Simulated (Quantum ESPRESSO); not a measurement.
# InAs (F-43m): zone-centre phonons, part 2 of 2

Which modes does InAs (F-43m) have at the zone centre?

Quantum ESPRESSO 7.5; DFT LDA, scalar-relativistic, plane waves, GBRV ultrasoft pseudopotentials.

So far. Step 2 (A probe with smearing): A gap of 0.79 eV opens on this mesh, so the crystal is taken as an insulator; the start stands at -0.13 GPa. The relaxed cell has a = 6.016 Å (conventional setting).

The database entry behind the starting cell differs from later determinations by our own check (about 0.4 % short), so it need not match the best structure at ambient conditions.

### Step 5. Zone-centre response

At q = 0 one unit cell holds all displacements; symmetry groups them into irreducible representations that are solved one by one. The response to a field gives ε∞ and the Born charges, which polar modes need.

ph.in reads:

```
phonons
&INPUTPH
  prefix = 'x'
  outdir = './tmp'
  fildyn = 'g.dyn'
  tr2_ph = 1.0d-18
  epsil  = .true.
/
0.000000000000 0.000000000000 0.000000000000
```

The run is started by

```
$ OMP_NUM_THREADS=1 mpirun -n 4 ph.x -nk 4 -in ph.in > ph.out
```

The log of the run:

```text
[banners, grids, parts of the stress and lines that vanish by symmetry left out]
[banner, memory and clock lines left out]
Program PHONON v.7.5

     ./tmp/x.save/

     IMPORTANT: XC functional enforced from input :
     Exchange-correlation= PZ
                           (   1   1   0   0   0   0   0)
     Any further DFT definition will be discarded
     Please, verify this is what you really want

     G-vector sticks info

     Reading collected, re-writing distributed wavefunctions in ./tmp/

     Number and degeneracy of irreps per q-point
       N         xq(1)         xq(2)         xq(3)   N irreps
       1   0.000000000   0.000000000   0.000000000       2
        3   3

     Calculation of q =    0.0000000   0.0000000   0.0000000

     phonons

     bravais-lattice index     =            2
     lattice parameter (alat)  =      11.3681  a.u.
     unit-cell volume          =     367.2874 (a.u.)^3
     number of atoms/cell      =            2
     number of atomic types    =            2
     kinetic-energy cut-off    =      50.0000  Ry
     charge density cut-off    =     400.0000  Ry
     convergence threshold     =      1.0E-18
     beta                      =       0.7000
     number of iterations used =            4
     Exchange-correlation= PZ
                           (   1   1   0   0   0   0   0)

     celldm(1)=   11.36812  celldm(2)=    0.00000  celldm(3)=    0.00000
     celldm(4)=    0.00000  celldm(5)=    0.00000  celldm(6)=    0.00000

     crystal axes: (cart. coord. in units of alat)
               a(1) = ( -0.5000  0.0000  0.5000 )
               a(2) = (  0.0000  0.5000  0.5000 )
               a(3) = ( -0.5000  0.5000  0.0000 )

     reciprocal axes: (cart. coord. in units 2 pi/alat)
               b(1) = ( -1.0000 -1.0000  1.0000 )
               b(2) = (  1.0000  1.0000  1.0000 )
               b(3) = ( -1.0000  1.0000 -1.0000 )

     Atoms inside the unit cell:

     Cartesian axes

     site n.  atom      mass           positions (alat units)
        1  In    114.8180   tau(    1) = (    0.00000    0.00000    0.00000  )
        2  As     74.9216   tau(    2) = (   -0.25000    0.25000    0.25000  )

     Computing dynamical matrix for
                    q = (   0.0000000   0.0000000   0.0000000 )

     25 Sym.Ops. (with q -> -q+G )

     G cutoff = 1309.4159  (  49757 G-vectors)     FFT grid: ( 54, 54, 54)
     G cutoff =  654.7079  (  17477 G-vectors)  smooth grid: ( 40, 40, 40)
     number of k points=    60
                       cart. coord. in units 2pi/alat
        k(    1) = (  -0.0625000   0.0625000   0.0625000), wk =   0.0078125
        k(    2) = (  -0.1875000   0.1875000  -0.0625000), wk =   0.0234375
        k(    3) = (  -0.3125000   0.3125000  -0.1875000), wk =   0.0234375
        [... further k-points left out ...]

     PseudoPot. # 1 for In read from file:
     ./pseudo/In.upf
     Pseudo is Ultrasoft + core correction, Zval = 13.0
     Using radial grid of  889 points,  6 beta functions with:
                l(1) =   0
                l(2) =   0
                l(3) =   1
                l(4) =   1
                l(5) =   2
                l(6) =   2
     Q(r) pseudized with  6 coefficients,  rinner =    1.400   1.400   1.400
                                                       1.400   1.400

     PseudoPot. # 2 for As read from file:
     ./pseudo/As.upf
     Pseudo is Ultrasoft + core correction, Zval =  5.0
     Using radial grid of  875 points,  6 beta functions with:
                l(1) =   0
                l(2) =   0
                l(3) =   1
                l(4) =   1
                l(5) =   2
                l(6) =   2
     Q(r) pseudized with  8 coefficients,  rinner =    1.300   1.300   1.300
                                                       1.300   1.300

     Mode symmetry, T_d (-43m)  point group:

     Electric field:
     Dielectric constant
     Born effective charges as d Force / d E

     Atomic displacements:
     There are    2 irreducible representations

     Representation     1      3 modes -  To be done

     Representation     2      3 modes -  To be done

     Alpha used in Ewald sum =   2.8000

     Electric Fields Calculation

      iter #   1   av.it.:   6.1
      thresh= 1.000E-02 alpha_mix =  0.700 |ddv_scf|^2 =  5.479E-08

      iter #   2   av.it.:  14.3
      thresh= 2.341E-05 alpha_mix =  0.700 |ddv_scf|^2 =  2.749E-09

      iter #   3   av.it.:  13.9
      thresh= 5.243E-06 alpha_mix =  0.700 |ddv_scf|^2 =  4.292E-11

      iter #   4   av.it.:  14.2
      thresh= 6.551E-07 alpha_mix =  0.700 |ddv_scf|^2 =  9.093E-13

      iter #   5   av.it.:  13.8
      thresh= 9.536E-08 alpha_mix =  0.700 |ddv_scf|^2 =  2.729E-14

      iter #   6   av.it.:  14.2
      thresh= 1.652E-08 alpha_mix =  0.700 |ddv_scf|^2 =  6.826E-16

      iter #   7   av.it.:  14.4
      thresh= 2.613E-09 alpha_mix =  0.700 |ddv_scf|^2 =  1.939E-17

      iter #   8   av.it.:  14.8
      thresh= 4.404E-10 alpha_mix =  0.700 |ddv_scf|^2 =  8.489E-20

     End of electric fields calculation

          Dielectric constant in cartesian axis

          (      17.596637924       0.000000000       0.000000000 )
          (       0.000000000      17.596637924       0.000000000 )
          (      -0.000000000      -0.000000000      17.596637924 )

          Effective charges (d Force / dE) in cartesian axis without acoustic sum rule applied (asr)

           atom    1  In    Mean Z*:        2.51373
      Ex  (        2.51373       -0.00000       -0.00000 )
      Ey  (       -0.00000        2.51373        0.00000 )
      Ez  (       -0.00000        0.00000        2.51373 )
           atom    2  As    Mean Z*:       -2.52291
      Ex  (       -2.52291        0.00000       -0.00000 )
      Ey  (        0.00000       -2.52291        0.00000 )
      Ez  (       -0.00000        0.00000       -2.52291 )

          Effective charges Sum: Mean:       -0.00917
             -0.00917       -0.00000       -0.00000
             -0.00000       -0.00917        0.00000
             -0.00000        0.00000       -0.00917

          Effective charges (d Force / dE) in cartesian axis with asr applied:
           atom    1  In    Mean Z*:        2.51832
      E*x (        2.51832       -0.00000       -0.00000 )
      E*y (       -0.00000        2.51832        0.00000 )
      E*z (        0.00000        0.00000        2.51832 )
           atom    2  As    Mean Z*:       -2.51832
      E*x (       -2.51832        0.00000        0.00000 )
      E*y (        0.00000       -2.51832       -0.00000 )
      E*z (       -0.00000       -0.00000       -2.51832 )

     Representation #   1 modes #   1   2   3

     Self-consistent Calculation

      iter #   1   av.it.:   5.8
      thresh= 1.000E-02 alpha_mix =  0.700 |ddv_scf|^2 =  1.968E-08

      iter #   2   av.it.:  14.2
      thresh= 1.403E-05 alpha_mix =  0.700 |ddv_scf|^2 =  1.058E-09

      iter #   3   av.it.:  14.3
      thresh= 3.253E-06 alpha_mix =  0.700 |ddv_scf|^2 =  8.371E-11

      iter #   4   av.it.:  14.2
      thresh= 9.149E-07 alpha_mix =  0.700 |ddv_scf|^2 =  5.886E-13

      iter #   5   av.it.:  14.8
      thresh= 7.672E-08 alpha_mix =  0.700 |ddv_scf|^2 =  2.848E-14

      iter #   6   av.it.:  14.5
      thresh= 1.688E-08 alpha_mix =  0.700 |ddv_scf|^2 =  2.813E-16

[...]
End of self-consistent calculation

     Convergence has been achieved

     Representation #   2 modes #   4   5   6

     Self-consistent Calculation

[...]
iter #   2   av.it.:  14.8
      thresh= 9.193E-05 alpha_mix =  0.700 |ddv_scf|^2 =  9.430E-08

      iter #   3   av.it.:  14.3
      thresh= 3.071E-05 alpha_mix =  0.700 |ddv_scf|^2 =  4.169E-11

      iter #   4   av.it.:  14.5
      thresh= 6.457E-07 alpha_mix =  0.700 |ddv_scf|^2 =  7.830E-13

      iter #   5   av.it.:  14.2
      thresh= 8.849E-08 alpha_mix =  0.700 |ddv_scf|^2 =  4.337E-14

      iter #   6   av.it.:  14.0
      thresh= 2.082E-08 alpha_mix =  0.700 |ddv_scf|^2 =  2.681E-16

      iter #   7   av.it.:  14.7
      thresh= 1.637E-09 alpha_mix =  0.700 |ddv_scf|^2 =  6.989E-18

      iter #   8   av.it.:  14.5
      thresh= 2.644E-10 alpha_mix =  0.700 |ddv_scf|^2 =  9.996E-20

     End of self-consistent calculation

     Convergence has been achieved

     Number of q in the star =    1
     List of q in the star:
          1   0.000000000   0.000000000   0.000000000

          Dielectric constant in cartesian axis

          (      17.596637924       0.000000000       0.000000000 )
          (       0.000000000      17.596637924       0.000000000 )
          (      -0.000000000      -0.000000000      17.596637924 )

          Effective charges (d Force / dE) in cartesian axis without acoustic sum rule applied (asr)

           atom    1  In    Mean Z*:        2.51373
      Ex  (        2.51373       -0.00000       -0.00000 )
      Ey  (       -0.00000        2.51373        0.00000 )
      Ez  (       -0.00000        0.00000        2.51373 )
           atom    2  As    Mean Z*:       -2.52291
      Ex  (       -2.52291        0.00000       -0.00000 )
      Ey  (        0.00000       -2.52291        0.00000 )
      Ez  (       -0.00000        0.00000       -2.52291 )

          Effective charges Sum: Mean:       -0.00917
             -0.00917       -0.00000       -0.00000
             -0.00000       -0.00917        0.00000
             -0.00000        0.00000       -0.00917

          Effective charges (d Force / dE) in cartesian axis with asr applied:
           atom    1  In    Mean Z*:        2.51832
      E*x (        2.51832       -0.00000       -0.00000 )
      E*y (       -0.00000        2.51832        0.00000 )
      E*z (        0.00000        0.00000        2.51832 )
           atom    2  As    Mean Z*:       -2.51832
      E*x (       -2.51832        0.00000        0.00000 )
      E*y (        0.00000       -2.51832       -0.00000 )
      E*z (       -0.00000       -0.00000       -2.51832 )

     Diagonalizing the dynamical matrix

     q = (    0.000000000   0.000000000   0.000000000 )

 **************************************************************************
     freq (    1) =      -0.227564 [THz] =      -7.590705 [cm-1]
     freq (    2) =      -0.227564 [THz] =      -7.590705 [cm-1]
     freq (    3) =      -0.227564 [THz] =      -7.590705 [cm-1]
     freq (    4) =       6.525534 [THz] =     217.668395 [cm-1]
     freq (    5) =       6.525534 [THz] =     217.668395 [cm-1]
     freq (    6) =       6.525534 [THz] =     217.668395 [cm-1]
 **************************************************************************

     Mode symmetry, T_d (-43m)  point group:

     freq (   1-   3) =         -7.6  [cm-1]   --> T_2  G_15 P_4   I+R
     freq (   4-   6) =        217.7  [cm-1]   --> T_2  G_15 P_4   I+R
```

Elapsed: 2 min, on 4 MPI ranks of Intel Xeon 6975P-C (Granite Rapids), shared host; 8.1 min of CPU time.

Numbers from this step:

```yaml
miss_of_the_charge_sum_rule: 0.009180 e
largest_acoustic_frequency_at_the_zone_centre_before_the_sum_rule: -7.59 cm⁻¹
highest_optical_zone_centre_mode_no_lo_to_term: 217.7 cm⁻¹
lowest_optical_zone_centre_mode: 217.7 cm⁻¹
mean_high_frequency_dielectric_constant: 17.60
largest_born_charge_in_size_third_of_the_trace: 2.523 e
```

Born charge (rows field, columns displacement), before the sum rule (e), principal values of the symmetric part by kind of site:

```tsv
atom	atoms with these values	low	middle	high	mean
In1	1	2.51	2.51	2.51	2.51
As2	1	-2.52	-2.52	-2.52	-2.52
```

In full for In1:

```
2.51 0.00 0.00
0.00 2.51 0.00
0.00 0.00 2.51
```

High-frequency dielectric tensor:

```
17.60  0.00  0.00
 0.00 17.60  0.00
 0.00  0.00 17.60
```

The acoustic modes at Γ come out as far as 7.6 cm⁻¹ from zero, where they should vanish, a small numerical error; the Born charges miss their sum rule by 0.0092 e, which is good.

### Step 6. Modes with the sum rule

A rigid shift of the crystal must cost nothing, but grids and finite bases break this; the acoustic sum rule is imposed before the matrix is diagonalised again. With Born charges the intensities follow, and the static dielectric tensor.

dynmat.in reads:

```
&INPUT
  fildyn = 'g.dyn'
  asr    = 'simple'
  fileig = 'dynmat.eig'
  lperm  = .true.
/
```

The run is started by

```
$ dynmat.x -in dynmat.in > dynmat.out
```

The log of the run:

```text
[banner, memory and clock lines left out]
Program DYNMAT v.7.5

     Reading Dynamical Matrix from file g.dyn
     ...Force constants read
     ...epsilon and Z* read
     A direction for q was not specified:TO-LO splitting will be absent

     Polarizability (A^3 units)
     multiply by 0.153087 for Clausius-Mossotti correction
        71.881924    0.000000   -0.000000
         0.000000   71.881924   -0.000000
         0.000000    0.000000   71.881924

     IR activities are in (D/A)^2/amu units

# mode   [cm-1]    [THz]      IR
    1     -0.00   -0.0000    0.0000
    2      0.00    0.0000    0.0000
    3      0.00    0.0000    0.0000
    4    217.80    6.5295    3.2272
    5    217.80    6.5295    3.2272
    6    217.80    6.5295    3.2272

Electronic dielectric permittivity tensor (relative, adimensional)
        17.596638    0.000000   -0.000000
         0.000000   17.596638   -0.000000
         0.000000    0.000000   17.596638

 ... with zone-center polar mode contributions
        20.262639   -0.000000    0.000000
        -0.000000   20.262639    0.000000
         0.000000    0.000000   20.262639
```

Elapsed: 0.64 s, on 1 thread.

Numbers from this step:

```yaml
highest_optical_zone_centre_mode_no_lo_to_term: 217.8 cm⁻¹
lowest_optical_zone_centre_mode: 217.8 cm⁻¹
mean_static_dielectric_constant: 20.26
```

Unit eigenvectors of the mass-weighted matrix after the sum rule; no LO-TO term. The modes at Γ (shares of kinetic energy by element, %):

```tsv
mode	frequency (cm⁻¹)	symmetry	In %	As %
1	0.0	acoustic	61	39
2	0.0	acoustic	61	39
3	0.0	acoustic	61	39
4	217.8	T2	39	61
5	217.8	T2	39	61
6	217.8	T2	39	61
```

Displacements in mode 4 (217.8 cm⁻¹), the largest set to 1:
```
In1  0.00 -0.65  0.00
As2  0.00  1.00  0.00
```

Degenerate modes summed, no LO-TO term. Lines of the infrared spectrum (strongest = 100):

```tsv
position (cm⁻¹)	lines merged	label	IR intensity, relative
218	3	T2	100
```

Static dielectric tensor (ions relaxed, fixed cell):

```
20.26  0.00  0.00
 0.00 20.26  0.00
 0.00  0.00 20.26
```

The rule moves no optical mode by more than 0.2 cm⁻¹.

### Step 7. The LO-TO splitting (1 0 0)

A longitudinal polar mode sets up a macroscopic field that stiffens it; the term hangs on the direction from which q goes to zero.

dynmat.in reads:

```
&INPUT
  fildyn = 'g.dyn'
  asr    = 'simple'
  fileig = 'dynmat.eig'
  q(1)   = 1.0
  q(2)   = 0.0
  q(3)   = 0.0
/
```

The run is started by

```
$ dynmat.x -in dynmat.in > dynmat.out
```

The log of the run:

```text
[banner, memory and clock lines left out]
Program DYNMAT v.7.5

     Reading Dynamical Matrix from file g.dyn
     ...Force constants read
     ...epsilon and Z* read

     Polarizability (A^3 units)
     multiply by 0.153087 for Clausius-Mossotti correction
        71.881924    0.000000   -0.000000
         0.000000   71.881924   -0.000000
         0.000000    0.000000   71.881924

     IR activities are in (D/A)^2/amu units

# mode   [cm-1]    [THz]      IR
    1     -0.00   -0.0000    0.0000
    2      0.00    0.0000    0.0000
    3      0.00    0.0000    0.0000
    4    217.80    6.5295    3.2272
    5    217.80    6.5295    3.2272
    6    233.72    7.0067    3.2272
```

Wall time 0.64 s (1 thread).

This step gave:

* highest mode moved by the LO-TO term: 233.7 cm⁻¹

Zone-centre frequencies as printed; negative means imaginary. Modes:

```tsv
mode	frequency (cm⁻¹)
1	0
2	0
3	0
4	217.8
5	217.8
6	233.7
```

The field moves one mode, from 218 to 234 cm⁻¹; the others stay.

### Step 8. What came out

| Property | Result |
| --- | --- |
| space group after relaxation | F-43m |
| volume per atom | 27.2 Å³ |
| gap on the k-mesh | 0.601 eV |
| highest optical zone-centre mode (no LO-TO term) | 217.8 cm⁻¹ |
| highest mode moved by the LO-TO term | 233.7 cm⁻¹ |
| mean high-frequency dielectric constant | 17.6 |
| largest Born charge in size (third of the trace) | 2.52 e |
| mean static dielectric constant | 20.3 |
| imaginary optical modes at the zone centre (no q mesh in this session) | none |

**Reading.** At the LDA level the optical modes of InAs (F-43m) at the zone centre (no LO-TO term) lie at 218 cm⁻¹. The base run is for a cell under 0.36 GPa; after a relaxation such a stress comes from settings that changed since (cutoff, k mesh or smearing). Along the directions run, the highest mode that the macroscopic field moves lies at 234 cm⁻¹. Lattice motion raises the mean dielectric constant from 17.60 to 20.26. The Born charge of In is 2.514 e against a formal charge of +3, somewhat under it. The Lyddane-Sachs-Teller relation holds: (ωLO/ωTO)² is 1.15 and ε₀/ε∞ is 1.15. These are harmonic frequencies at zero temperature: anharmonic shifts and linewidths and thermal expansion are left out.

[Host names and launcher messages were left out of these logs when they were recorded.]

[Logs are printed without paths, hosts, clocks, repeated set-up lines and the standing remarks that a program may print on its own settings, such as how far it seeks lower states.]

[Hosts, paths, dates, database ids (printed as entryN), source tags and the programs' standing remarks are cut or masked in the printed files.]
